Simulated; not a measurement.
# One crystal, many levels of theory: SbSI (Pnma), part 2 of 2

Aim: the gap of SbSI (Pnma) at several levels of theory on one structure, with the time that each takes.

Density functionals, hybrids and G0W0, plane waves, PAW. Known limits of the many-body steps: finite bands, screening cutoff and k mesh; no spin-orbit coupling in G0W0; screening cutoff under 40 eV in some runs.

So far. Step 5 (PBE0 on the 2×4×2 mesh): Over mesh and listed points the gap is 2.820 eV, from k = (0.000, 0.500, 0.500) to k = (0.350, 0.000, 0.500). The least direct gap found is 3.046 eV, at k = (0.000, 0.000, 0.400). On the 2×4×2 mesh alone the same run gives 2.831 eV, so that mesh misses an edge of PBE0: 2.831 − 2.820 = +0.011 eV. PBE0 against HSE06: 2.820 − 2.181 = +0.639 eV, with the same mesh, files and cutoff, and both edges at the same k points.

The database entry behind the starting cell differs from later determinations by our own check (chain axis about 1.5 % long), so it need not match the best structure at ambient conditions.

In doubt: masses and optical values from hybrid runs of this build are listed as unsure (steps 7, 8), which bears on the screening that GW takes from such a start.

### Step 7. G0W0@HSE06, 2×4×2 mesh, 1064 empty bands, screening to 120 eV

This step: G0W0 on HSE06, plane waves, PAW.

Contents of input.yaml:

```yaml
crystal:
  lattice:
    - [8.49, 0.0, 0.0]
    - [0.0, 4.16, 0.0]
    - [0.0, 0.0, 10.1]
  atoms:
    - { symbol: Sb, position: [0.1164504664, 0.25, 0.8747998122] }
    - { symbol: Sb, position: [0.8835495336, 0.75, 0.1252001878] }
    - { symbol: Sb, position: [0.6164504664, 0.25, 0.6252001878] }
    - { symbol: Sb, position: [0.3835495336, 0.75, 0.3747998122] }
    - { symbol: S, position: [0.8426985438, 0.25, 0.9594393797] }
    - { symbol: S, position: [0.1573014562, 0.75, 0.0405606203] }
    - { symbol: S, position: [0.3426985438, 0.25, 0.5405606203] }
    - { symbol: S, position: [0.6573014562, 0.75, 0.4594393797] }
    - { symbol: I, position: [0.5156151656, 0.25, 0.1753025536] }
    - { symbol: I, position: [0.4843848344, 0.75, 0.8246974464] }
    - { symbol: I, position: [0.0156151656, 0.25, 0.3246974464] }
    - { symbol: I, position: [0.9843848344, 0.75, 0.6753025536] }
kpoints:
  mp_grid: { grid: [2, 4, 2] }
hamiltonian:
  xc: hse06
scf:
  occupations: { method: fixed }
gw:
  n_empty_bands: 1064
  ecut_chi: 120.0
  qp_bands: [v4, c4]
  qp_kpoints: band_edges
  screening: { model: contour_deformation }
```

Command:

```console
dft run input.yaml --threads 3 --pin off --max-ram 92160MiB --backend cuda --events-out ev --progress --plain --runs-dir out --devices 1 --max-vram 13GiB
```

Numbers of over 12 decimals in the logs are rounded to 6 here.

What it wrote:

```text
GPUs: using 1 of 1 available (devices: 1).
[...]
GPU FFT provider: cuFFT
GPU libraries: cuBLAS 13.8.2, cuFFT 12.4.0, cuSOLVER 12.3.4
Crystal: 12 atoms, lattice volume = 356.716 Å³
Basis set: ecut = 420 eV, 6941 PW (Γ)
Bands: 92, of which v1, the nominal top of the filled ones, is band 76 counted from 1 (75 counted from 0)
Symmetry: 8 space group operations
[...]
k-points: 12 of 16
[...]
0    79      9.1825    -9.8991    -3.4200   -13.4146  0.7878     9.2781     9.2780  root
     0    80      9.3400    -9.5859    -3.5638   -13.1875  0.7853     9.3779     9.3778  root
[...]
11    77      9.6618    -9.3114    -3.6242   -12.9831  0.7865     9.7093     9.7093  root
    11    78      9.6618    -9.3114    -3.6242   -12.9831  0.7865     9.7093     9.7093  root
    11    79      9.6618    -9.3114    -3.6242   -12.9831  0.7865     9.7093     9.7093  root
    11    80      9.6618    -9.3114    -3.6242   -12.9831  0.7865     9.7093     9.7093  root
[key lines of the parts left out:]
Free energy (F): -59638.851002 eV
Fermi energy:    6.293117 eV
```

Run time: 5.9 min. Hardware: 1 × NVIDIA H100 80GB HBM3 (shared by 6 runs) with 3 threads of AMD EPYC 7R13 (Zen 3), shared host; peak memory 5.4 GiB.

Numbers from this step:

- bands summed: 1140
- RPA ε∞ on this mesh (eigenvalues): 5.484, 7.311, 9.920
- plane waves in the screening matrix: 1063
- G0W0 gap over the corrected points: 2.452 eV
- k of the valence top: 0, -0.5, -0.5
- k of the conduction bottom: -0.5, 0, -0.5
- starting gap on the mesh: 2.187 eV
- Z at the valence top: 0.7757
- Z at the conduction bottom: 0.7964
- least direct G0W0 gap over the corrected points: 2.727 eV

Over 11 of 12 irreducible mesh points the G0W0 gap is 2.452 eV, from k = (0.000, -0.500, -0.500) to k = (-0.500, 0.000, -0.500). The HSE06 gap of this run on the mesh is 2.187 eV. The two states that bound the G0W0 gap lie that far apart at the start, so the correction of the gap is 2.452 − 2.187 = +0.265 eV. G0W0@HSE06 against G0W0@LDA with 1140 bands: 2.452 − 2.149 = +0.303 eV, with the same mesh, files and cutoffs, and both edges at the same k points.

### Step 8. G0W0@PBE0, 2×4×2 mesh, 1064 empty bands, screening to 120 eV

This step: G0W0 on PBE0, plane waves, PAW.

input.yaml: that of step 7 with these lines changed.

```diff
@@ -21,3 +21,3 @@
 hamiltonian:
-  xc: hse06
+  xc: pbe0
 scf:
```

What it wrote:

```text
GPUs: using 1 of 1 available (devices: 1).
[...]
GPU FFT provider: cuFFT
GPU libraries: cuBLAS 13.8.2, cuFFT 12.4.0, cuSOLVER 12.3.4
Crystal: 12 atoms, lattice volume = 356.716 Å³
Basis set: ecut = 420 eV, 6941 PW (Γ)
Bands: 92, of which v1, the nominal top of the filled ones, is band 76 counted from 1 (75 counted from 0)
Symmetry: 8 space group operations
[...]
k-points: 12 of 16
[...]
0    79      9.5033    -9.8570    -3.3498   -13.0659  0.8035     9.3626     9.3624  root
     0    80      9.6719    -9.5379    -3.4847   -12.8189  0.8015     9.4686     9.4681  root
[...]
11    77      9.9920    -9.2686    -3.5375   -12.6169  0.8024     9.8032     9.8028  root
    11    78      9.9920    -9.2686    -3.5375   -12.6169  0.8024     9.8032     9.8028  root
    11    79      9.9920    -9.2686    -3.5375   -12.6169  0.8024     9.8032     9.8028  root
    11    80      9.9920    -9.2686    -3.5375   -12.6169  0.8024     9.8032     9.8028  root
[key lines of the parts left out:]
Free energy (F): -59632.839693 eV
Fermi energy:    5.960192 eV
```

Wall time 5.2 min (1 × NVIDIA H100 80GB HBM3 (shared by 6 runs) with 3 threads); peak memory 5.4 GiB; 7.1 min of CPU time.

Numbers from this step:

```
bands summed                                    : 1140
RPA ε∞ on this mesh (eigenvalues)               : 4.965, 6.441, 8.524
plane waves in the screening matrix             : 1063
G0W0 gap over the corrected points              : 2.629 eV
k of the valence top                            : 0, -0.5, -0.5
k of the conduction bottom                      : -0.5, 0, -0.5
starting gap on the mesh                        : 2.831 eV
Z at the valence top                            : 0.7925
Z at the conduction bottom                      : 0.8112
least direct G0W0 gap over the corrected points : 2.907 eV
```

Over 11 of 12 irreducible mesh points the G0W0 gap is 2.629 eV, from k = (0.000, -0.500, -0.500) to k = (-0.500, 0.000, -0.500). The PBE0 gap of this run on the mesh is 2.831 eV. The two states that bound the G0W0 gap lie that far apart at the start, so the correction of the gap is 2.629 − 2.831 = −0.202 eV. G0W0@PBE0 against G0W0@HSE06 with 1140 bands: 2.629 − 2.452 = +0.177 eV, with the same mesh, files and cutoffs, and both edges at the same k points. The program's warnings for this run: coarse exchange mesh.

### Step 9. All levels together

Each gap is the least one over the points named; times are wall times on shared hosts, not benchmarks. A G0W0 time includes the run's own self-consistent start. Runs with listed points see these and the mesh alone, so an edge that moves elsewhere is missed. Rows marked * are further runs, not shown as steps, whose inputs differ from the G0W0 step on the same start in the columns given; solver thresholds can differ too. Symmetry makes (0.000, 0.500, 0.500) and (0.000, -0.500, -0.500) one point.

| level | mesh | files, cutoff | bands summed, screening | points | gap (eV) | valence top | conduction bottom | least direct gap (eV) | time |
| --- | --- | --- | --- | --- | --- | --- | --- | --- | --- |
| LDA | 4×6×2 | soft_2 PAW, 420 eV | - | mesh and path | 1.444 | (0.000, 0.500, 0.500) | (0.350, 0.000, 0.500) | 1.589 | 14 s |
| LDA+SOC | 4×6×2 | soft_2 PAW, 420 eV | - | mesh and listed points | 1.260 | (-0.500, 0.167, 0.000) | (0.350, 0.000, 0.500) | 1.403 | 15 s |
| HSE06 | 2×4×2 | soft_2 PAW, 420 eV | - | mesh and listed points | 2.181 | (0.000, 0.500, 0.500) | (0.350, 0.000, 0.500) | 2.400 | 57 s |
| PBE0 | 2×4×2 | soft_2 PAW, 420 eV | - | mesh and listed points | 2.820 | (0.000, 0.500, 0.500) | (0.350, 0.000, 0.500) | 3.046 | 72 s |
| G0W0@LDA* | 2×4×2 | soft_2 PAW, 420 eV | 250, 36 eV | 11 of 12 irreducible mesh points | 2.032 | (0.000, -0.500, -0.500) | (-0.500, 0.000, -0.500) | 2.325 | 21 s |
| G0W0@LDA* | 2×4×2 | soft_2 PAW, 420 eV | 570, 72 eV | 11 of 12 irreducible mesh points | 2.093 | (0.000, -0.500, -0.500) | (-0.500, 0.000, -0.500) | 2.367 | 55 s |
| G0W0@LDA | 2×4×2 | soft_2 PAW, 420 eV | 1140, 120 eV | 11 of 12 irreducible mesh points | 2.149 | (0.000, -0.500, -0.500) | (-0.500, 0.000, -0.500) | 2.413 | 93 s |
| G0W0@HSE06 | 2×4×2 | soft_2 PAW, 420 eV | 1140, 120 eV | 11 of 12 irreducible mesh points | 2.452 | (0.000, -0.500, -0.500) | (-0.500, 0.000, -0.500) | 2.727 | 5.9 min |
| G0W0@PBE0 | 2×4×2 | soft_2 PAW, 420 eV | 1140, 120 eV | 11 of 12 irreducible mesh points | 2.629 | (0.000, -0.500, -0.500) | (-0.500, 0.000, -0.500) | 2.907 | 5.2 min |

### Step 10. Results

```json
{
  "LDA, over mesh and path": "1.444 eV",
  "LDA+SOC, over mesh and listed points": "1.260 eV",
  "HSE06, over mesh and listed points": "2.181 eV",
  "PBE0, over mesh and listed points": "2.820 eV",
  "G0W0@LDA (1140 bands, 2×4×2), over 11 of 12 irreducible mesh points": "2.149 eV",
  "G0W0@HSE06, over 11 of 12 irreducible mesh points": "2.452 eV",
  "G0W0@PBE0, over 11 of 12 irreducible mesh points": "2.629 eV",
  "known limits": "finite bands, screening cutoff and k mesh; no spin-orbit coupling in G0W0; screening cutoff under 40 eV in some runs"
}
```

In words: The rows run from 1.260 eV (LDA+SOC) to 2.820 eV (PBE0). They differ in mesh, bands and screening cutoff of G0W0 and the points over which the gap was sought as well as in level, so only pairs that share these are like for like. PBE0 against HSE06: 2.820 − 2.181 = +0.639 eV, with the same mesh, files and cutoff, and both edges at the same k points. G0W0@HSE06 against G0W0@LDA with 1140 bands: 2.452 − 2.149 = +0.303 eV, with the same mesh, files and cutoffs, and both edges at the same k points. G0W0@PBE0 against G0W0@HSE06 with 1140 bands: 2.629 − 2.452 = +0.177 eV, with the same mesh, files and cutoffs, and both edges at the same k points. G0W0@LDA (1140 bands, 2×4×2) moves the gap of its own start on the mesh by 2.149 − 1.446 = +0.703 eV, between the same two levels. Over mesh and path, LDA puts the conduction bottom at k = (0.350, 0.000, 0.500), where no G0W0 correction was computed. The G0W0 gap over the whole zone is therefore not known from this run; at its settings it can only be equal to or under the 2.149 eV found, and no correction is carried over from another point. For the start itself the gap is 1.444 eV over mesh and path and 1.446 eV on the mesh of the G0W0 run, in runs that differ in mesh (4×6×2 and 2×4×2). G0W0@HSE06 moves the gap of its own start on the mesh by 2.452 − 2.187 = +0.265 eV, between the same two levels. Over mesh and listed points, HSE06 puts the conduction bottom at k = (0.350, 0.000, 0.500), where no G0W0 correction was computed. The G0W0 gap over the whole zone is therefore not known from this run; at its settings it can only be equal to or under the 2.452 eV found, and no correction is carried over from another point. For the start itself the gap is 2.181 eV over mesh and listed points and 2.187 eV on the mesh of the G0W0 run. G0W0@PBE0 moves the gap of its own start on the mesh by 2.629 − 2.831 = −0.202 eV, between the same two levels. Over mesh and listed points, PBE0 puts the conduction bottom at k = (0.350, 0.000, 0.500), where no G0W0 correction was computed. The G0W0 gap over the whole zone is therefore not known from this run; at its settings it can only be equal to or under the 2.629 eV found, and no correction is carried over from another point. For the start itself the gap is 2.820 eV over mesh and listed points and 2.831 eV on the mesh of the G0W0 run. What spin-orbit coupling does to the G0W0 levels was not computed, so no sum with the G0W0 gap is formed. For G0W0@LDA: from 250 bands and 36 eV to 1140 bands and 120 eV the gap moves by 2.149 − 2.032 = +0.117 eV (rung by rung 2.032, 2.093, 2.149 eV); bands and screening cutoff rise together, so their parts are not told apart. A line in one over the bands through the two highest rungs gives 2.149 + (2.149 − 2.093) × 570 / (1140 − 570) = 2.205 eV, and through the pair below 2.093 + (2.093 − 2.032) × 250 / (570 − 250) = 2.141 eV. The two differ by 0.064 eV, not under the 0.030 eV asked, so the law does not hold well over these rungs and the limit is not known. The other G0W0 rows are shown at one basis each (1140 bands), so their distance from the limit is not known here. For G0W0@PBE0: the program's warnings for this run: coarse exchange mesh. The G0W0 runs are scalar-relativistic. No pair of G0W0 runs that differ in the mesh alone is shown (2×4×2 is a supercell whose nearest images lie 17 Å apart), so the error from the mesh is not known here. G0W0@LDA runs of this series with other atomic data on the same mesh, not shown as steps, give 2.180 eV (hard PAW, 520 eV, 1666 bands, screening to 156 eV); where bands and cutoffs differ too, the part of the files is not isolated. A screening cutoff under 40 eV is crude: G0W0@LDA with 250 bands at 36 eV.

[Paths, hosts, dates, memory and timing lines, banners, echoed tables and standing remarks are left out of the program output.]

[Logs are printed without paths, hosts, clocks, repeated set-up lines and the standing remarks that a program may print on its own settings, such as how far it seeks lower states.]

[Runs of the session that timed out or met a known fault of the program may be left out.]

[Cells called generated may have been cut or substituted from an entry of the Crystallography Open Database or the Materials Project.]

[Hosts, paths, dates, database ids (printed as entryN), source tags and the programs' standing remarks are cut or masked in the printed files.]

[Where an RPA ε∞ is given, it is that of the G0W0 mesh and is not shown converged in it. Names of k-points follow the symmetry that the program found, which can be lower than the space group named. Band edges on a path are those of the sampled points; other points can move an edge, and change direct to indirect where valleys lie close.]

[Hybrid gaps are those of their k-mesh and are not shown converged in it.]
